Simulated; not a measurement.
# V_C (−2) in a 54-atom cell of SiC (F-43m), part 2 of 2

How does the lattice of SiC (F-43m) respond to V_C at charge −2, and which states lie at the filling edge? The model is a cell of 54 host atoms with 1 C taken out.

Plane-wave PAW DFT, r2SCAN; relaxation and single points of a defect supercell at fixed charge in a uniform background.

So far: The structure; Geometry, r2SCAN.

## Step 3: Single point on the relaxed structure

Level of this step: plane-wave PAW DFT, r2SCAN; single point of a charged defect supercell on the structure relaxed with r2SCAN; PAW set soft_1.

This run also reports how far each state near the gap is spread, and the spin density at the nuclei.

The input, qm2_M2.point/input.yaml:

```yaml
crystal:
  checkpoint: "../qm2_M2.relax.run"
  host: checkpoint
total_charge: -2
basis:
  ecutwfc: 500
  xc_grid: 2
hamiltonian:
  xc: r2scan
  pseudopotentials: { kind: paw, paw: { folder: soft_1 } }
kpoints:
  mp_grid: { grid: [2, 2, 2], shift: [0.5, 0.5, 0.5] }
magnetization:
  spin_polarized: true
  initial_magnetization: 2
  spin_locking: { lock_magnetization: hard }
scf:
  occupations: { method: fixed }
  max_iter: 100
output:
  forces: true
  eigenvalues: true
  charged_corrections:
    epsilon: 7.06
    static_epsilon: 10.43
    defect_position: [0.416667, 0.416667, 0.416667]
  eigenstates: { localisation: true }
  populations: true
  efg: {}
checkpoint:
  read: "../qm2_M2.relax.run"
  write: "../qm2_M2.point.run"
  compress: false
  write_wavefunctions: false
  write_every: 100000
```

Launch:

```sh
$ dft run input.yaml --threads 4 --pin off --max-ram 7536MiB --backend cpu --events-out ev --progress --plain --runs-dir out
```

Numbers of over 12 decimals in the logs are rounded to 6 here.

The program printed:

```text
[...]
Warning: at least one further symmetry operation maps every atom of the structure, as the run holds it, onto an atom to within 4.03e-5 (fractional), and is not used: no operation is sought that the atoms, as the run holds them, miss by more than 2.00e-5, [...]
[...]
crystal.checkpoint: the structure is that of <dir>, a `relax` run, at its step 13: its result, under r2scan at a charge of -2 e; 53 atoms read, 0 with a starting moment; crystal.structure_sha256 for this input is
[...]
Crystal: 53 atoms, lattice volume = 558.142 Å³
Basis set: ecut = 500 eV, 14163 PW (Γ), exchange–correlation on 144×144×144 points (8 copies of the dense FFT grid, shifted against one another)
Bands: 161, of which v1, the nominal top of the filled ones, is band 107 counted from 1 (106 counted from 0)
Symmetry: 1 space group operations
[...]
k-points: 4 of 8 (time reversal used)
[...]
Stability of the state it starts from, as read at its close in the collinear treatment: not read, because the mixer in use, unlike msr1, does not test its closes by its own steps (another_mixer); its run was given moments
Starting moments: Σ|m| = 2 μB on 53 of 53 sites; this step starts from the density that it was given
[...]
SCF iter   1: F=—  HF=-23786.498595 eV  |F-HF|=—  |Δ(HF+E_count)|=         —  Δρ=3.54e-7 (↑3.54e-7 ↓3.31e-7)  dr2=2.29e-9  dr2_τ=9.32e-12  dr2_m=1.78e-11  M=2.000 μB ∫|m|=2.097 μB  β_m=1.20  ethr=3.37e-12  ⟨swp⟩=3.5  Hψ=3038  notcnv=0
[...]
SCF iter   2: F=-23786.498595 eV  HF=-23786.498595 eV  |F-HF|=4.62e-10  |Δ(HF+E_count)|=  4.77e-10  Δρ=2.59e-7 (↑2.59e-7 ↓2.53e-7)  dr2=1.24e-9  dr2_τ=5.17e-12  dr2_m=1.70e-12  M=2.000 μB ∫|m|=2.097 μB  ethr=1.07e-12  ⟨swp⟩=2.0  Hψ=1968  notcnv=0
SCF 1 converged in 2 iterations: F = -23786.498595 eV  dr2 = 1.24e-9
[...]
this state was not tested for a lower state beside it, because the mixer in use, unlike msr1, does not test its closes by its own steps (another_mixer; see scf.mixing.algorithm and scf.lower_state_search)
SCF converged after 2 iterations
Magnetization: 2.0000 μB (108.0000 up, 106.0000 down)
Absolute magnetization: 2.1002 μB (∫|ρ↑−ρ↓|, with the PAW one-centre terms)
[...]
Per-site moments (μB) at R_I (Å): [(0.000398086, 0.777919), (-0.000777486, 0.777919), (0.00408798, 0.770029), [... 50 left out ...]
Free energy (F): -23786.498595 eV
[...]
Internal energy: -23786.498595 eV  (E = F + TS)
E sigma→0 (E₀):  -23786.498595 eV
Fermi energy:    11.366489 (↑ 11.372454, ↓ 11.199405) eV
[...]
--- Forces (eV/Å), atoms counted from 1 ---
  atom   1  Si    -0.00292936    -0.00414315    -0.00457227
  atom   2  C      0.00088968    -0.00066357     0.00024682
  [... 7 atoms left out ...]
  atom  10  C     -0.00366775     0.00152912     0.00107933
  [... 11 atoms left out ...]
  atom  22  C     -0.00022600    -0.00256976     0.00282226
  [... 1 atom left out ...]
  atom  24  C     -0.00101774     0.00406570    -0.00293092
  [... 1 atom left out ...]
  atom  26  C      0.00030873     0.00285502    -0.00144494
  atom  27  Si     0.00183599    -0.01196758    -0.00872540
  atom  28  Si    -0.00321482    -0.00114238     0.00580528
  [... 2 atoms left out ...]
  atom  31  C     -0.00180630    -0.00256454     0.00423152
  atom  32  Si    -0.00356875     0.00421584    -0.00143649
  [... 11 atoms left out ...]
  atom  44  Si     0.00927320     0.00629253     0.00605520
  atom  45  C      0.00114380     0.00063460     0.00133044
  [... 8 atoms left out ...]
  max |Σ_I F_I| component: 2.58e-3 eV/Å
--- PAW observables at the nuclei: V_zz in 10²¹ V/m², potentials from the cell's mean, atoms counted from 1 ---
  [... 18 lines on atoms farther from the defect left out ...]
  atom  10  C  V_zz =    +0.808771   η = 0.2348   by run symmetry: allowed
            electrostatic potential = -418.368434 V   contact ρ = 865.904219 e/Å³   contact ρ_s (e/Å³): all electrons +0.554718, valence +0.567222
  [... 22 lines on atoms farther from the defect left out ...]
  atom  22  C  V_zz =    -0.254465   η = 0.4238   by run symmetry: allowed
[...]
atom  24  C  V_zz =    +0.417300   η = 0.4454   by run symmetry: allowed
[...]
atom  26  C  V_zz =    -0.254075   η = 0.4243   by run symmetry: allowed
[...]
atom  27  Si V_zz =    +1.110086   η = 0.3944   by run symmetry: allowed
[...]
atom  28  Si V_zz =    -1.510258   η = 0.7665   by run symmetry: allowed
[...]
atom  31  C  V_zz =    +0.417376   η = 0.4456   by run symmetry: allowed
[...]
atom  32  Si V_zz =    -1.511500   η = 0.7667   by run symmetry: allowed
[...]
atom  44  Si V_zz =    +1.745587   η = 0.8733   by run symmetry: allowed
[...]
atom  45  C  V_zz =    +0.811602   η = 0.1879   by run symmetry: allowed
[...]
--- Charged-cell corrections in eV (Makov–Payne, q = -2.000 e, ε = 7.060 of the electrons, 10.430 with the ions) ---
[...]
E_corr1          = +1.430985  (monopole, q²α_M/2εL)
  F Makov-Payne    = n/a  (the rows are of the electrons' constant alone; dft place-levels tells what screens the charge)
[...]
--- Band table (eV; the first three rows and the last of 8) ---
[...]
[... further k-points left out ...]
--- Löwdin populations: 53 sites ---
  site symbol       q [e]    m [muB]
     0     Si      2.9761     0.0024
     1      C      4.9894    -0.0001
  [... 7 atoms left out ...]
     9      C      4.9626     0.0628
  [... 11 atoms left out ...]
    21      C      4.9797     0.0332
  [... 1 atom left out ...]
    23      C      4.9651     0.0667
  [... 1 atom left out ...]
    25      C      4.9797     0.0331
    26     Si      3.4231     0.3019
    27     Si      3.4277     0.3064
  [... 2 atoms left out ...]
    30      C      4.9650     0.0667
    31     Si      3.4277     0.3064
  [... 11 atoms left out ...]
    43     Si      3.4240     0.2898
    44      C      4.9581     0.0510
  [... 8 atoms left out ...]
  spilling = 0.010945 (of n_electrons = 214.000000)
```

Wall time 60 s (4 threads of Intel Xeon Platinum 8175M at 2.50GHz (Skylake/Cascade Lake), shared host); peak memory 2.7 GiB.

States next to the filling edge at the first k-point, on the run's own zero (eigenstates.tsv). The participation number counts the atoms that a state is spread over, of 53; bands count from 0.

```csv
spin,band,energy (eV),occupation,participation,largest share on,share
down,100,8.411,1.00,33.9,C31,0.05
down,101,8.578,1.00,30.7,C53,0.07
down,102,8.637,1.00,27.8,C10,0.08
down,103,8.988,1.00,35.1,C10,0.04
down,104,9.004,1.00,34.1,C10,0.05
down,105,11.199,1.00,13.2,Si27,0.16
down,106,11.960,0.00,44.5,Si27,0.06
down,107,12.102,0.00,48.8,Si13,0.03
down,108,12.127,0.00,35.5,Si44,0.09
down,109,12.438,0.00,27.5,Si27,0.12
down,110,12.511,0.00,16.2,Si28,0.14
up,102,8.586,1.00,29.1,C10,0.08
up,103,8.945,1.00,34.2,C41,0.04
up,104,8.965,1.00,34.3,C6,0.04
up,105,10.890,1.00,11.3,Si27,0.21
up,106,11.270,1.00,10.3,Si44,0.23
up,107,11.373,1.00,10.1,Si32,0.18
up,108,11.908,0.00,43.6,Si28,0.05
up,109,11.985,0.00,47.7,Si44,0.04
up,110,12.238,0.00,46.9,Si27,0.04
up,111,12.714,0.00,47.8,Si28,0.04
up,112,12.776,0.00,49.3,Si44,0.04
```

Under r2SCAN at the first k-point of a 2×2×2 shifted mesh, the highest filled state is spin up, spread over 10 of 53 atoms, and the lowest empty one, 0.54 eV above it, is spin up, spread over 44 of 53 atoms.

Valence electrons by atom (Löwdin), nearest atoms first, with the excess over far atoms of the same element, which can also hold differences between inequivalent host sites (the log counts sites from 0):

```csv
atom,distance from the centre (Å),electrons,excess
Si27,1.68,3.423,0.446
Si44,1.73,3.424,0.447
Si28,1.75,3.428,0.451
Si32,1.75,3.428,0.451
C10,3.04,4.963,-0.026
C45,3.04,4.958,-0.031
C24,3.06,4.965,-0.024
C31,3.06,4.965,-0.024
```

The largest moments in the atoms' spheres: Si32 0.07, Si28 0.07, Si27 0.07, Si44 0.07, C24 0.05, C31 0.05 μB.

Isotropic hyperfine couplings from the contact spin densities (Fermi contact term with core polarisation, no dipolar part), the largest:

```csv
atom,isotope,distance from the centre (Å),contact spin density (e/Å³),A (MHz)
Si27,29Si,1.68,2.80,-184.5
Si32,29Si,1.75,2.73,-179.6
Si28,29Si,1.75,2.73,-179.6
Si44,29Si,1.73,2.63,-173.1
C10,13C,3.04,0.555,46.2
C45,13C,3.04,0.432,36.0
C24,13C,3.06,0.383,31.9
C31,13C,3.06,0.383,31.9
Si9,29Si,4.74,0.386,-25.4
Si19,29Si,4.75,0.296,-19.5
```

From the caveats of place-levels on the r2SCAN run of this state at a 2×2×2 shifted mesh, each cut to its opening words:

- charge −2 (2 μB): it parts from the run that its charge is read beside by 2 carriers, of which the mean alone is read, by its potential at epsilon 7.06, taken for that of held [...]
- charge −2 (2 μB): its alignment with the host at atomic sites is doubtful: the mean over the far sites moves by +0.1377 eV from their farther parts to their nearer, more than [...]
- charge −2 (2 μB): flagged: stability check not made

## Step 4: Summary of results

* charge: −2
* total moment: 2.00 μB, locked in the input
* energy over the lowest state of this charge, uncorrected: 0.21 eV
* energy gained in the first finished relaxation of this state as set up: 2.05 eV, from the randomly displaced start
* largest displacement from the ideal sites: 0.23 Å
* atoms nearest to the centre: Si 1.68, Si 1.73, Si 1.75, Si 1.75, C 3.04, C 3.04, C 3.06, C 3.06, C 3.09, C 3.09, C 3.10, C 3.10 Å
* highest filled state at the first k-point: spin up, spread over 10 of 53 atoms
* lowest empty state at the first k-point: 0.54 eV above it, spin up, spread over 44 of 53 atoms

At charge −2 the cell relaxes by 2.05 eV from its start (a figure that depends in part on that start) in its first finished relaxation; after the last one (r2SCAN) atoms stand up to 0.23 Å from the ideal sites; at the first k-point the highest filled state is spread over 10 of 53 atoms and the lowest empty one lies 0.54 eV above it. place-levels (r2SCAN) holds charge −2 at 0 μB (lowest) and 2 μB (0.18 eV over the lowest), and puts (0/−2) at 2.16 eV (with band filling) above the valence top, with a gap of 1.71 eV. Another run of this charge, with another spin or start, lies 0.21 eV lower under r2SCAN at a 2×2×2 shifted mesh, so this is not the ground state. The energy fell by 2.045 eV from the randomly displaced start; against the sites as typed, Si27 ends farthest off, by 0.23 Å, once the mean shift is taken out. What this leaves open: r2SCAN makes the gap too small and tends to spread out bound carriers.

[Logs are printed without paths, hosts, clocks, repeated set-up lines and the standing remarks that a program may print on its own settings, such as how far it seeks lower states.]

[Hosts, paths, dates, database ids (printed as entryN), source tags and the programs' standing remarks are cut or masked in the printed files.]

[A defect's name tells the site on which it was built; relaxed atoms can leave that site.]

[For some hosts the program warned that the k-mesh of the response run may be too coarse for force constants and the static dielectric constant; such warnings are not shown here.]
